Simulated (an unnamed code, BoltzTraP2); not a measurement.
# BN: band edges, effective masses and transport, part 3 of 3

Wanted: the gap, valleys, effective masses and constant-relaxation-time transport of BN.

unnamed code; DFT PBEsol, scalar-relativistic, plane waves, PAW.

So far, hole density-of-states mass at 300 K (m_e): step 8 (Boltzmann transport at constant relaxation time) 7.69.

The database entry behind the starting cell differs from later determinations by our own check (about 0.3 % short, minor phase), so it need not match the best structure at ambient conditions.

## (9) BoltzTraP2

A public code on the same bands checks the own sums.

This step: DFT PBEsol, scalar-relativistic, plane waves, PAW; rigid bands, constant relaxation time (BoltzTraP2 26.3.1).

On the command line:

```console
btp2 -vv -n 4 interpolate -m 5 -e -0.15 -E 0.15 boltztrap.boltztrap
btp2 -vv -n 4 integrate interpolation.bt2 250:800:250
```

Numbers of over 12 decimals in the logs are rounded to 6 here.

The log of the run:

```text
[... loader messages cut ...]
INFO    │ successfully loaded a VASP calculation
INFO    │ Fermi energy: 0.250740
INFO    │ Number of independent second-order linear response tensors: 2
INFO    │ Nvalence (before BANDANA) = 16.0
INFO    │ BANDANA output
INFO    │ 4 -0.089188 0.125932 True
INFO    │ 5 -0.089188 0.125932 True
INFO    │ 6 0.030739 0.172910 True
INFO    │ 7 0.046082 0.174583 True
INFO    │ 8 0.326896 0.476305 True
INFO    │ 9 0.342071 0.548095 True
INFO    │ Nvalence (after BANDANA chops off low and high lying bands) = 8.0
INFO    │ there are 546 irreducible k points in the input
INFO    │ 2730 irreducible k points have been requested
INFO    │ 24 unique rotations
INFO    │ 65520 total k points in the sphere
INFO    │ 3169 irreducible k points have been generated
INFO    │ the interpolation took 2.44 s
INFO    │ about to save the results to <dir>
INFO    │ saving the results took 0.198 s
INFO    │ successfully loaded a BT2 calculation
INFO    │ Fermi energy: 0.250740
INFO    │ sucessfully loaded interpolation.bt2
INFO    │ rebuilding the bands took 1.14 s
INFO    │ computing the DOS took 0.75 s
INFO    │ smoothing the DOS took 0.00139 s
INFO    │ Temperatures: [250. 500. 750.]
INFO    │ Fermi level from DFT: 0.250740
INFO    │ Refined Fermi level: 0.250956
INFO    │ Intrinsic chemical potential for each T: [0.25095595 0.25095595 0.25095595]
INFO    │ Chemical potentials: [-0.06695529 -0.06655963 -0.06616398 ...  0.5253448   0.52574046
INFO    │   0.52613611]
INFO    │ computing the FD moments took 1.37 s
INFO    │ trace output file: interpolation.trace
INFO    │ conductivity/seebeck output file: interpolation.condtens
INFO    │ Hall coefficient output file: interpolation.halltens
INFO    │ JSON output file: interpolation.btj
```

Wall time 12 s (4 threads of Intel Xeon Platinum 8259CL at 2.50GHz (Skylake/Cascade Lake), shared host); peak memory 0.49 GiB; 14 s of CPU time.

Resolved: 1.6 or more steps of the interpolation mesh to the thermal or Fermi wavevector, and some 400 points in the thermal shell; interpolated between the rows of .condtens and .halltens to the stated doping; y agrees with x. Transport, by row:

| T (K) | doping (cm^-3, + holes) | mu - E_VBM (eV) | S x (uV/K) | S z (uV/K) | sigma/tau x (1/(Ω m s)) | sigma/tau z (1/(Ω m s)) | kappa_e/tau x (W/(m K s)) | kappa_e/tau z (W/(m K s)) | R_H xyz, B along z (cm³/C) | resolved by the mesh |
| --- | --- | --- | --- | --- | --- | --- | --- | --- | --- | --- |
| 250 | -1.00e21 | 4.291 | -57.8 | -59.2 | 5.82e19 | 1.29e19 | 3.41e14 | 8.03e13 | -0.00205 | no |
| 250 | -3.00e20 | 4.202 | -115.4 | -127.4 | 1.82e19 | 3.83e18 | 9.47e13 | 1.91e13 | -0.00716 | no |
| 250 | -1.00e20 | 4.158 | -191.9 | -208.6 | 6.13e18 | 1.17e18 | 2.95e13 | 5.98e12 | -0.0222 | no |
| 250 | -3.00e19 | 4.125 | -289 | -303.9 | 1.85e18 | 3.43e17 | 8.52e12 | 1.75e12 | -0.0748 | no |
| 250 | -1.00e19 | 4.099 | -381.5 | -395.8 | 6.19e17 | 1.14e17 | 2.81e12 | 5.79e11 | -0.225 | no |
| 250 | -1.00e18 | 4.048 | -578.8 | -592.9 | 6.20e16 | 1.14e16 | 2.80e11 | 5.75e10 | -2.25 | no |
| 250 | 1.00e18 | 0.131 | 696.2 | 725.2 | 2.78e16 | 5.63e15 | 1.03e11 | 2.46e10 | 0.362 | yes |
| 250 | 1.00e19 | 0.0812 | 498 | 526.9 | 2.77e17 | 5.64e16 | 1.04e12 | 2.47e11 | 0.0359 | yes |
| 250 | 3.00e19 | 0.0571 | 403.6 | 432.5 | 8.30e17 | 1.69e17 | 3.12e12 | 7.45e11 | 0.0117 | yes |
| 250 | 1.00e20 | 0.0295 | 300.7 | 329.5 | 2.74e18 | 5.69e17 | 1.05e13 | 2.51e12 | 0.00333 | yes |
| 250 | 3.00e20 | 0.0013 | 208.5 | 236.6 | 8.06e18 | 1.74e18 | 3.23e13 | 7.80e12 | 0.00113 | yes |
| 250 | 1.00e21 | -0.0423 | 112.9 | 136.3 | 2.54e19 | 6.35e18 | 1.19e14 | 2.97e13 | 0.00128 | yes |
| 500 | -1.00e21 | 4.28 | -108.3 | -124.6 | 5.77e19 | 1.35e19 | 6.21e14 | 1.68e14 | -0.00195 | yes |
| 500 | -3.00e20 | 4.18 | -188 | -201.8 | 1.78e19 | 3.91e18 | 1.75e14 | 4.27e13 | -0.00692 | yes |
| 500 | -1.00e20 | 4.118 | -275 | -290.5 | 5.99e18 | 1.27e18 | 5.65e13 | 1.33e13 | -0.0212 | yes |
| 500 | -3.00e19 | 4.061 | -375.9 | -392.1 | 1.80e18 | 3.77e17 | 1.67e13 | 3.89e12 | -0.0711 | yes |
| 500 | -1.00e19 | 4.012 | -469.8 | -486.1 | 6.02e17 | 1.25e17 | 5.55e12 | 1.29e12 | -0.214 | yes |
| 500 | -1.00e18 | 3.912 | -667.8 | -684.1 | 6.02e16 | 1.25e16 | 5.51e11 | 1.28e11 | -2.14 | yes |
| 500 | 1.00e18 | 0.2945 | 763.4 | 785.8 | 2.63e16 | 6.62e15 | 2.03e11 | 5.31e10 | 2.75 | yes |
| 500 | 1.00e19 | 0.1951 | 565.2 | 587.5 | 2.63e17 | 6.62e16 | 2.05e12 | 5.36e11 | 0.276 | yes |
| 500 | 3.00e19 | 0.1473 | 470.6 | 492.8 | 7.89e17 | 1.99e17 | 6.17e12 | 1.62e12 | 0.0929 | yes |
| 500 | 1.00e20 | 0.0938 | 367.1 | 388.9 | 2.62e18 | 6.67e17 | 2.07e13 | 5.44e12 | 0.0288 | yes |
| 500 | 3.00e20 | 0.042 | 273.2 | 293.8 | 7.84e18 | 2.03e18 | 6.36e13 | 1.68e13 | 0.0106 | yes |
| 500 | 1.00e21 | -0.0271 | 172.5 | 188.5 | 2.60e19 | 7.15e18 | 2.29e14 | 6.25e13 | 0.00443 | yes |
| 750 | -1.00e21 | 4.261 | -150.1 | -173.8 | 5.64e19 | 1.42e19 | 8.76e14 | 2.47e14 | -0.00184 | yes |
| 750 | -3.00e20 | 4.144 | -238.4 | -260.6 | 1.74e19 | 4.09e18 | 2.54e14 | 6.96e13 | -0.00654 | yes |
| 750 | -1.00e20 | 4.061 | -328.4 | -350.6 | 5.83e18 | 1.34e18 | 8.32e13 | 2.25e13 | -0.02 | yes |
| 750 | -3.00e19 | 3.979 | -430.4 | -452.7 | 1.75e18 | 4.00e17 | 2.48e13 | 6.66e12 | -0.0671 | yes |
| 750 | -1.00e19 | 3.907 | -524.6 | -546.9 | 5.85e17 | 1.33e17 | 8.24e12 | 2.21e12 | -0.202 | yes |
| 750 | -1.00e18 | 3.758 | -722.7 | -745 | 5.85e16 | 1.33e16 | 8.19e11 | 2.20e11 | -2.02 | yes |
| 750 | 1.00e18 | 0.4683 | 801.4 | 818.6 | 2.66e16 | 7.33e15 | 3.11e11 | 8.94e10 | 4.62 | yes |
| 750 | 1.00e19 | 0.3193 | 603.2 | 620.4 | 2.66e17 | 7.33e16 | 3.14e12 | 9.06e11 | 0.463 | yes |
| 750 | 3.00e19 | 0.2479 | 508.5 | 525.7 | 7.98e17 | 2.20e17 | 9.44e12 | 2.73e12 | 0.155 | yes |
| 750 | 1.00e20 | 0.1685 | 404.9 | 421.8 | 2.66e18 | 7.37e17 | 3.17e13 | 9.17e12 | 0.0473 | yes |
| 750 | 3.00e20 | 0.0928 | 310.6 | 326.7 | 7.98e18 | 2.24e18 | 9.66e13 | 2.82e13 | 0.0165 | yes |
| 750 | 1.00e21 | -0.0022 | 208.1 | 221.7 | 2.68e19 | 7.75e18 | 3.41e14 | 1.02e14 | 0.00572 | yes |

## (10) What came out

| Quantity | Value |
| --- | --- |
| gap | 4.141 eV, indirect |
| valence-band maximum | Γ–K at 0.91 |
| conduction-band minimum | M |
| electron masses (mₑ) | 0.257, 2.22, 2.93 |
| electron valleys | 3 |
| hole masses (mₑ) | 0.534, 2.77, 5.75 |
| hole valleys | 6 |
| Seebeck coefficient at 300 K, n-type 1e19 cm⁻³ (x, y, z) | -404, -404, -421 µV/K |
| Seebeck coefficient at 300 K, p-type 1e19 cm⁻³ (x, y, z) | 515, 515, 548 µV/K |

**Reading.** BN has an indirect gap of 4.14 eV at this level, from Γ–K at 0.91 to M, with conductivity masses of 0.64 mₑ (from the curvature) for electrons and 1.2 mₑ for holes. The conduction valley is strongly anisotropic: its heaviest mass is 11 times its lightest. At 1e20 cm⁻³ and 300 K the power factor over τ is about equal for electrons and holes. Between 1e17 and 1e18 cm⁻³ the Seebeck coefficient of holes falls by 198 µV/K, the (k/e) ln 10 = 198 µV/K a decade of a non-degenerate gas. At 300 K and 1e18 cm⁻³ the holes give a Lorenz number of 1.51e-8 V²/K², against 1.86e-8 for one parabolic band: bands that are flat along one direction or narrow against kT pull it down (1.49e-8 in two dimensions). Semilocal functionals usually give gaps that are too small, and light masses that are too light along with them. The cell is held at the given size, where this functional leaves a pressure of 2.1 GPa; gaps, masses and elastic constants belong to that cell. Heavy hole masses rest on level differences of a few meV, which the changing plane-wave count disturbs at this cutoff; they can be off by a quarter.

[Launcher and loader lines and one remark on files are left out of these logs.]

[Logs are printed without paths, hosts, clocks, repeated set-up lines and the standing remarks that a program may print on its own settings, such as how far it seeks lower states.]

[Hosts, paths, dates, database ids (printed as entryN), source tags and the programs' standing remarks are cut or masked in the printed files.]
